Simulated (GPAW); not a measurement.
# Exchange J(q) of MnS (Browneite)

Aim: the exchange J(q) of MnS (Browneite) from the Kohn–Sham states of one collinear run.

Method: LDA; plane waves with GPAW's PAW setups, scalar-relativistic, in GPAW 26.7.0.

Most raw output is cut from this account.

### 1. Starting point

It takes space group F-43m (No. 216, cubic). The conventional cell has a = 5.600 Å, b = 5.600 Å, c = 5.600 Å, α = 90.00°, β = 90.00°, γ = 90.00°. Mn has 4 S at 2.42 Å nearest. Nearest to S lie 4 Mn at 2.42 Å. Farther neighbours and most contacts between anions are not listed.

### 2. Self-consistent state

All later steps read the density of this run.

Contents of order2.py:

```python
import json
import numpy as np
from ase import Atoms
from ase.parallel import paropen, parprint
from gpaw import GPAW

atoms = Atoms(['Mn', 'Mn', 'S', 'S'],
    cell=[[0.0, 2.8, 2.8],
         [5.6, 0.0, 5.6],
         [5.6, 2.8, 2.8]],
    scaled_positions=[[0.0, 0.0, 0.0],
         [0.0, 0.5, 0.0],
         [0.25, 0.0, 0.25],
         [0.25, 0.5, 0.25]],
    pbc=True,
    magmoms=[4.5, -4.5, 0.0, 0.0])
atoms.calc = GPAW(mode={'name': 'pw', 'ecut': 550},
    xc='LDA',
    kpts={'size': (6, 3, 6), 'gamma': True},
    occupations={'name': 'fermi-dirac', 'width': 0.02},
    convergence={'density': 1e-05, 'energy': 1e-05},
    maxiter=200,
    symmetry={'symmorphic': True},
    txt='order2.txt')
e = atoms.get_potential_energy(force_consistent=True)
res = {'free_energy': e, 'energy_sigma0': atoms.get_potential_energy(), 'fermi_energy': atoms.calc.get_fermi_level()}
res['moments'] = atoms.get_magnetic_moments().tolist()
res['total'] = atoms.get_magnetic_moment()
parprint('site moments (muB):', np.round(res['moments'], 3))
parprint(f"total moment: {res['total']:.3f} muB")
parprint(f'free energy: {e:.6f} eV')
atoms.calc.write('order2.gpw')
with paropen('results.json', 'w') as f:
    json.dump(res, f)
```

Started as:

```console
> OMP_NUM_THREADS=1 mpirun -n 2 gpaw python order2.py > order2.log
```

Elapsed: 1.7 min, on 2 MPI ranks of Intel Xeon 6975P-C (Granite Rapids), shared host; peak memory 0.87 GiB; 3.4 min of CPU time.

The program warns that the cell vectors are strongly skewed. A reduced cell would be the safer input.

Spin moment in the augmentation sphere by atom:

```
atom  spin moment in the augmentation sphere (μB)
 Mn1                                         3.92
 Mn2                                        -3.92
  S3                                         0.00
  S4                                         0.00
```

Numbers from this step:

```yaml
magnetization: 0 μB
final_state: antiferromagnetic
```

After 12 cycles the largest moment stands at 3.92 μB.

### 3. More states at fixed density

The steps that follow sum over empty states, which the ground-state run does not converge; 34 states a spin are converged here at the frozen density and written with their wave functions.

It starts from the saved density of the lowest of the states tried.

Contents of nscf.py:

```python
from gpaw import GPAW

calc = GPAW('order2.gpw').fixed_density(
    kpts={'size': (6, 4, 6), 'gamma': True},
    nbands=38,
    convergence={'bands': 34, 'eigenstates': 1e-9},
    parallel={'domain': 1},
    txt='nscf.txt')
calc.write('nscf.gpw', mode='all')
```

Started as:

```console
> OMP_NUM_THREADS=1 mpirun -n 2 gpaw python nscf.py > nscf.log
```

Run time: 8 min. Hardware: 2 MPI ranks; peak memory 1.1 GiB; 16 min of CPU time.

### 4. Couplings from the Kohn–Sham states

The cost of small turns of the moments follows from the saved states alone. The wavevectors must lie on the k mesh; four site radii show how far the result hangs on the sphere.

Contents of exchange.py:

```python
import json
import time
import numpy as np
from ase.parallel import paropen, parprint
from gpaw.response import ResponseContext, ResponseGroundStateAdapter
from gpaw.response.heisenberg import calculate_fm_magnon_energies
from gpaw.response.mft import HeisenbergExchangeCalculator, calculate_pair_site_magnetization
from gpaw.response.site_data import AtomicSites, calculate_site_magnetization, get_site_radii_range

gs = ResponseGroundStateAdapter.from_gpw_file('nscf.gpw')
context = ResponseContext(txt='mft.txt')
magnetic = [0, 1]
rmin, rmax = get_site_radii_range(gs)
radii = [np.linspace(max(rmin[a], 0.55 * rmax[a]), rmax[a], 4) for a in magnetic]
sites = AtomicSites(magnetic, radii)
m_ap = calculate_site_magnetization(gs, sites)
t0 = time.time()
pair_abp = calculate_pair_site_magnetization(gs, sites, context, nbands=34)
parprint('pair sum rule (muB):', np.round(np.einsum('aap->ap', pair_abp).real, 3))
parprint('radii (A):', np.round(radii, 3))
parprint('site moments (muB):', np.round(m_ap, 3))
q_qc = np.array([[0.0, 0.0, 0.0], [0.16666667, 0.0, 0.16666667], [0.33333333, 0.0, 0.33333333], [0.5, 0.0, 0.5]])
exchange = HeisenbergExchangeCalculator(gs, sites, context=context, nbands=34)
J_qabp = []
for q_c in q_qc:
    if context.comm.max_scalar(time.time() - t0) > 1632:  # seconds: leave the rest of the path
        break
    J_qabp.append(exchange(q_c).array)
    parprint('q', np.round(q_c, 4), ' J_aa (meV), largest radius:', np.round(1000 * J_qabp[-1][..., -1].diagonal().real, 2))
J_qabp = np.array(J_qabp)
q_qc = q_qc[:len(J_qabp)]
res = {'radii': np.array(radii).tolist(), 'moments': m_ap.tolist(), 're': J_qabp.real.tolist(), 'im': J_qabp.imag.tolist()}
res['pair'] = np.einsum('aap->ap', pair_abp).real.tolist()
with paropen('results.json', 'w') as f:
    json.dump(res, f)
```

Started as:

```console
> OMP_NUM_THREADS=1 mpirun -n 2 gpaw python exchange.py > exchange.log
```

It took 13 min on 2 MPI ranks; peak memory 9.5 GiB; 25 min of CPU time.

Site sum rule, by row:

```
atom  radius (Å)  site moment (μB)  pair sum rule (μB)
 Mn1      0.7952             3.241               2.285
 Mn1       1.012             3.724                3.06
 Mn1       1.229             4.005               3.568
 Mn1       1.446              4.15               3.866
 Mn2      0.7952            -3.241              -2.284
 Mn2       1.012            -3.724              -3.061
 Mn2       1.229            -4.005               -3.57
 Mn2       1.446             -4.15              -3.865
```

E = -1/2 sum J e.e in GPAW's convention, on-site part included. Exchange J(q), largest radius against path:

```
path (Å⁻¹)  J 11 (meV)  J 12 (modulus) (meV)  J 22 (meV)
     0.000        7259                   269        7258
     0.374        7328                   211        7328
     0.748        7481                  77.0        7481
     1.122        7564                 0.650        7564
```

### 5. Outcome

- state: antiferromagnetic
- largest site moment: 3.92 μB
- largest change of J(q): +306 meV (J 22)

About the antiferromagnetic state J(q) moves from its value at q = 0 by up to +306 meV (J 22). The state is not a simple ferromagnet, so no magnon energies were formed. The couplings rotate rigid moments on spherical sites, hang on the sites' radius and are not shown converged in the mesh.

[Logs and program files are shortened in this print: banners, set-up blocks, solver, clock and traceback lines can be left out without a mark of their own.]

[Logs are printed without paths, hosts, clocks, repeated set-up lines and the standing remarks that a program may print on its own settings, such as how far it seeks lower states.]

[Hosts, paths, dates, database ids (printed as entryN), source tags and the programs' standing remarks are cut or masked in the printed files.]

[Where a cell is said to come from a database of computed structures, the database is the Materials Project.]
